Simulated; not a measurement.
# Cs2HfF6 (P-3m1): V_F, q = −1, part 2 of 2

Wanted: the geometry of V_F at charge −1 in Cs2HfF6 (P-3m1), and the states that it brings. We take a cell of 54 host atoms with 1 F taken out.

Plane-wave PAW DFT, LDA; relaxation and single points of a defect supercell at fixed charge in a uniform background.

So far: Starting point; Relaxing the atoms, LDA.

## Step 3: Levels and charges at this geometry

Level of this step: plane-wave PAW DFT, LDA; single point of a charged defect supercell on the structure relaxed with LDA.

This run also reports how far each state near the gap is spread.

qm1.point/input.yaml reads:

```yaml
crystal:
  checkpoint: "../qm1.relax.run"
  host: checkpoint
total_charge: -1
basis:
  ecutwfc: 420
  xc_grid: 2
hamiltonian:
  xc: lda
kpoints:
  mp_grid: { grid: [1, 1, 1] }
scf:
  occupations: { method: fixed }
  max_iter: 60
output:
  forces: true
  eigenvalues: true
  charged_corrections:
    epsilon: [2.52, 2.52, 2.43]
    static_epsilon: [7.66, 7.66, 7.56]
    defect_position: [0.666667, 0.484408, 0.389234]
  eigenstates: { localisation: true }
  populations: true
  band_densities: [{ bands: [v1, v1] }, { bands: [c1, c1] }]
  write_density: true
  write_potential: true
  volumetric_format: npy
  elf: true
checkpoint:
  write: "../qm1.point.run"
  compress: false
  write_wavefunctions: false
  write_every: 100000
```

The run is started by

```console
> dft run input.yaml --threads 4 --pin off --max-ram 6594MiB --backend cpu --events-out ev --progress --plain --runs-dir out
```

Numbers of over 12 decimals in the logs are rounded to 6 here.

Output:

```text
[...]
crystal.checkpoint: the structure is that of <dir>, a `relax` run, at its step 13: its result, under lda at a charge of -1 e; 53 atoms read, 0 with a starting moment; no density is read with it (checkpoint.read); crystal.structure_sha256 for this input is
[...]
Crystal: 53 atoms, lattice volume = 952.788 Å³
Basis set: ecut = 420 eV, 18495 PW (Γ), exchange–correlation on 144×144×144 points (8 copies of the dense FFT grid, shifted against one another)
Bands: 308, of which v1, the nominal top of the filled ones, is band 255 counted from 1 (254 counted from 0)
Symmetry: 1 space group operations
[...]
k-points: 1
[...]
SCF iter   1: F=—  HF=-186776.285603 eV  |F-HF|=—  |Δ(HF+E_count)|=         —  Δρ=2.29e-2  dr2=5.37e0  ethr=1.77e-3  ⟨swp⟩=5.0  Hψ=938  notcnv=0  defer=51
[...]
SCF iter  12: F=-186774.610871 eV  HF=-186774.610871 eV  |F-HF|=1.51e-9  |Δ(HF+E_count)|=   9.49e-9  Δρ=1.02e-6  dr2=1.23e-8  ethr=1.96e-11  ⟨swp⟩=16.0  Hψ=2844  notcnv=0
SCF 1 converged in 12 iterations: F = -186774.610871 eV  dr2 = 1.23e-8
[...]
SCF converged after 12 iterations
Free energy (F): -186774.610871 eV
[...]
Internal energy: -186774.610871 eV  (E = F + TS)
E sigma→0 (E₀):  -186774.610871 eV
Fermi energy:    9.160682 eV
[...]
--- Forces (eV/Å), atoms counted from 1 ---
  atom   1  Cs     0.00146337    -0.00090286    -0.00016052
  atom   2  Cs    -0.00117350     0.00401921    -0.00272164
  [... 3 atoms left out ...]
  atom   6  Cs     0.00509533    -0.00566110    -0.00120759
  [... 6 atoms left out ...]
  atom  13  F      0.00468054     0.00542599     0.00018530
  [... 2 atoms left out ...]
  atom  16  F      0.00056949    -0.00262257    -0.00320892
  atom  17  F     -0.00282595    -0.00747879     0.00024657
  [... 14 atoms left out ...]
  atom  32  Cs     0.00089159    -0.00089019     0.00048441
  [... 2 atoms left out ...]
  atom  35  Hf     0.01837932    -0.01023548     0.00116187
  [... 14 atoms left out ...]
  atom  50  F     -0.00200642     0.00683187    -0.00024927
  [... 1 atom left out ...]
  atom  52  F     -0.00499452    -0.00175422    -0.00165862
  [... 1 atom left out ...]
  max |Σ_I F_I| component: 1.68e-5 eV/Å
[...]
F Makov-Payne    = n/a  (the rows are of the electrons' constant alone; dft place-levels tells what screens the charge)
[...]
--- Band table (eV) ---
[...]
--- Löwdin populations: 53 sites ---
  site symbol       q [e]
     0     Cs      8.1803
     1     Cs      8.1802
  [... 3 atoms left out ...]
     5     Cs      8.1888
  [... 6 atoms left out ...]
    12      F      7.5145
  [... 2 atoms left out ...]
    15      F      7.5128
    16      F      7.5146
  [... 14 atoms left out ...]
    31     Cs      8.1474
  [... 2 atoms left out ...]
    34     Hf     24.8240
  [... 14 atoms left out ...]
    49      F      7.5137
  [... 1 atom left out ...]
    51      F      7.5138
  [... 1 atom left out ...]
  spilling = 0.003838 (of n_electrons = 510.000000)
--- Band densities, each state counted as filled ---
  window                                       electrons  max residual (eV)  cut levels
  bands: [v1, v1]                               2.000000             1.7e-9           0
  bands: [c1, c1]                               2.000000             1.4e-4           0
```

It took 12 s on 4 threads of Arm Neoverse V2, shared host; peak memory 1.1 GiB; 46 s of CPU time.

Reading the cycles: dr2 is the Hartree energy of the density residual (eV), the measure of convergence; HF is the Harris–Foulkes estimate of the energy, which meets the free energy F at convergence.

States next to the filling edge at the first k-point, on the run's own zero (eigenstates.tsv). The participation number counts the atoms that a state is spread over, of 53; bands count from 0.

```csv
spin,band,energy (eV),occupation,participation,largest share on,share
both,249,3.317,2.00,3.3,F47,0.50
both,250,3.428,2.00,4.6,F44,0.30
both,251,3.438,2.00,6.1,F40,0.28
both,252,3.539,2.00,4.9,F40,0.30
both,253,3.773,2.00,3.2,F40,0.38
both,254,9.161,2.00,6.8,Hf35,0.33
both,255,10.535,0.00,21.1,Hf35,0.15
both,256,10.663,0.00,13.2,Hf35,0.22
both,257,10.667,0.00,15.9,Hf33,0.13
both,258,10.675,0.00,14.6,Hf33,0.14
both,259,10.760,0.00,11.9,Hf34,0.15
```

Under LDA at the zone centre alone, the highest filled state is spread over 7 of 53 atoms, and the lowest empty one, 1.37 eV above it, is spread over 21 of 53 atoms.

Löwdin populations of the atoms near the centre, and their excess over far atoms of the same element, which can also hold differences between inequivalent host sites (the log counts sites from 0):

```csv
atom,distance from the centre (Å),electrons,excess
Hf35,1.89,24.824,0.364
F52,2.28,7.514,0.003
F50,2.28,7.514,0.002
Cs6,3.02,8.189,0.062
F13,3.12,7.515,0.003
F17,3.12,7.515,0.003
Cs1,3.19,8.180,0.054
Cs2,3.19,8.180,0.054
```

Smooth density of the highest filled band in the bc plane at fractional x = 0.667, through the centre, with atoms of Cs and Hf and F within 0.45 Å of it.

Ten steps, logarithmic in the rise over the least value, from '_' (0.00 Å⁻³) to '@' (0.20 Å⁻³), each cell a mean:
```
________......::++##%%**::..............................____
____________....--++**++::::++::::..................________
__....________....----::..::==..................____________
__....__________..........__..______............____________
________________..........____________..........____________
______________............______________..........__________
..........____....::::......________________....____________
....::::..____..::----::....______......__________________..
..::::----====..--++++--::..______..........______________..
..::--++##@@%%--**##**==::..__________......______________..
..::--====%%##==%%@@%%==..__..........____________________..
......::..::..==%%@@**++--..::----::::....__________________
____....______..==##@@%%==--======----::....________________
..____________--****====**##**++++==--::....____________....
....______......--**@@@@@@%%##**++==--::....____________....
__..______..::==**%%@@@@@@%%##**++==--::....________________
__..______..--++**%%@@@@@@%%##**++==--::____________________
__________..::==**##%%%%%%%%##**++==::__....______......____
________......==**##%%%%%%##**++==--..::--::____..........__
________--**==::++##%%%%%%##**++--..::--::__..............__
........--##**..--**%%%%##**++--::..----____::::::..........
......::++==....::------------::....::::__..----::..........
......::::::__..--++****==..__..______....::--::::..........
................--**##==::..____________....::::..........__
```
Columns run along b (10.7 Å), rows up along c (9.6 Å). Atoms in or near the plane, at fractional coordinates: Cs at (0.99, 0.35), Cs at (0.67, 0.15), Hf at (0.34, 0.05), F at (0.17, 0.13), Cs at (0.02, 0.85), Cs at (0.66, 0.66), Hf at (0.33, 0.47), F at (0.49, 0.92), F at (0.17, 0.58).

Smooth density of the lowest empty band in the bc plane at fractional x = 0.667, through the centre, with atoms of Cs and Hf and F within 0.45 Å of it.

Ten steps, logarithmic in the rise over the least value, from '0' (0.00 Å⁻³) to '9' (0.14 Å⁻³), each cell a mean:
```
000000111587300320012233222211
000000001354224641012222222100
000000000121023320012222221001
100000000000001000112222211012
100011000000000001122222110012
000111000000000000111221110000
001121000000000000000001111000
011122100111000000110000011100
110134203443100001222210011111
100145125775201110012200111111
000366215997223322100001111111
000121466896665444332221111110
000003699768987554443322211100
100013576786876655443322211000
100001126996355554443322110011
000000047886223444443221100111
000000146775301334332110000010
000000135665300223210000000000
000111035665310111001110000000
000036425676300000111210000000
000156414776211100221000111111
100266123453543100110001222211
100121146645653100000122222221
000000144476332000001233322221
```
Columns run along b (10.7 Å), rows up along c (9.6 Å). Atoms in or near the plane, at fractional coordinates: Cs at (0.99, 0.35), Cs at (0.67, 0.15), Hf at (0.34, 0.05), F at (0.17, 0.13), Cs at (0.02, 0.85), Cs at (0.66, 0.66), Hf at (0.33, 0.47), F at (0.49, 0.92), F at (0.17, 0.58).

Electrostatic potential energy in the bc plane at fractional x = 0.667, through the centre, with atoms of Cs and Hf and F within 0.45 Å of it. With pseudopotentials it is smooth inside the atoms' cores, unlike the true potential.

Ten even steps from '_' (-33 eV) to '@' (13 eV), each cell a mean:
```
****##%%@@@@@@%%**--::--**++::::##@@@@@@@@@@@@@@@@@@@@@@%%##
----==##%%@@@@@@%%######%%--____--@@@@@@@@@@@@@@@@@@@@%%**--
==----++%%@@@@@@@@@@@@@@@@++____++@@@@@@@@@@@@@@@@@@@@##==--
====--==%%@@@@@@@@@@@@@@@@@@####@@@@@@@@@@@@@@@@@@@@%%##----
------++%%@@@@@@@@@@@@@@@@@@@@@@@@@@%%%%%%%%@@@@@@@@@@##==--
====++%%@@@@@@@@@@@@@@@@@@@@@@@@@@%%**++++**##%%@@@@@@%%##++
%%%%%%@@@@@@@@@@@@@@@@@@@@@@@@@@%%**--------++%%@@@@@@@@@@%%
@@@@@@@@@@@@@@@@@@@@@@@@@@@@@@@@%%++--====----##%%@@@@@@@@@@
@@@@@@%%--::**@@@@@@@@@@@@@@@@@@%%++--====----##%%@@@@@@@@@@
@@@@@@++____..##%%####%%%%@@@@@@%%**--------++%%@@@@@@@@@@@@
@@@@@@**____::##++----++##%%@@@@@@%%##++++**##%%@@@@@@@@@@@@
@@@@@@@@##**##++..______==##@@@@@@@@%%%%%%%%@@@@@@@@@@@@@@%%
**##%%@@@@@@##==________--##%%@@@@@@@@@@@@@@@@@@@@@@@@%%##**
--==**%%@@@@##++..______==##@@@@@@@@@@@@@@@@@@@@@@@@%%**==--
==--==##%%@@%%##==::::==##%%@@@@@@@@@@@@@@@@@@@@@@@@##==--==
==--==##@@@@@@%%%%####%%@@@@@@@@@@@@@@@@@@@@@@@@@@@@##==--==
----++%%@@@@@@@@@@@@@@@@@@@@@@@@@@@@@@%%%%%%@@@@@@@@%%++----
==++##@@@@@@@@@@@@@@@@@@@@@@@@@@@@%%##**++**##%%@@@@%%##++==
%%%%@@@@@@%%@@@@@@@@@@@@@@@@@@@@@@##==------==##%%@@@@%%%%%%
@@@@@@%%::..==%%%%%%##%%%%@@@@@@%%**----==----**%%@@@@@@@@@@
@@@@@@**______****--::--**%%%%@@%%**----==----++%%@@@@@@@@@@
@@@@@@%%::__::**--______::**%%@@%%##==------==##%%@@@@@@@@@@
@@@@@@@@%%##%%**..__..__..++%%@@@@%%##++==++**%%@@@@@@@@@@@@
%%%%@@@@@@@@%%##::______::**%%@@@@@@@@%%%%%%%%@@@@@@@@@@@@@@
```
Columns run along b (10.7 Å; values clipped at the 3rd and 97th percentile), rows up along c (9.6 Å). Atoms in or near the plane, at fractional coordinates: Cs at (0.99, 0.35), Cs at (0.67, 0.15), Hf at (0.34, 0.05), F at (0.17, 0.13), Cs at (0.02, 0.85), Cs at (0.66, 0.66), Hf at (0.33, 0.47), F at (0.49, 0.92), F at (0.17, 0.58).

## Step 4: What came out

```json
{
  "charge": "−1",
  "total moment": "none, the run has no spin polarisation",
  "energy gained in the first finished relaxation of this state as set up": "0.78 eV, from the randomly displaced start",
  "largest displacement from the ideal sites": "0.50 Å",
  "atoms nearest to the centre": "Hf 1.89, F 2.28, F 2.28, Cs 3.02, F 3.12, F 3.12 Å",
  "highest filled state at the first k-point": "spread over 7 of 53 atoms",
  "lowest empty state at the first k-point": "1.37 eV above it, spread over 21 of 53 atoms"
}
```

In words: At charge −1 the cell relaxes by 0.78 eV from its start (a figure that depends in part on that start) in its first finished relaxation; after the last one (LDA) atoms stand up to 0.50 Å from the ideal sites; at the first k-point the highest filled state is spread over 7 of 53 atoms and the lowest empty one lies 1.37 eV above it. The energy fell by 0.780 eV from the randomly displaced start; against the sites as typed, Hf9 ends farthest off, by 0.50 Å, once the mean shift is taken out. Keep in mind: sampling at the zone centre alone can move energies of charged and open-shell states by tenths of an eV or more in cells of this size; LDA makes the gap too small and tends to spread out bound carriers; spin–orbit coupling, which can matter with heavy atoms, is left out.

[Logs are printed without paths, hosts, clocks, repeated set-up lines and the standing remarks that a program may print on its own settings, such as how far it seeks lower states.]

[Hosts, paths, dates, database ids (printed as entryN), source tags and the programs' standing remarks are cut or masked in the printed files.]

[A defect's name tells the site on which it was built; relaxed atoms can leave that site.]

[For some hosts the program warned that the k-mesh of the response run may be too coarse for force constants and the static dielectric constant; such warnings are not shown here.]
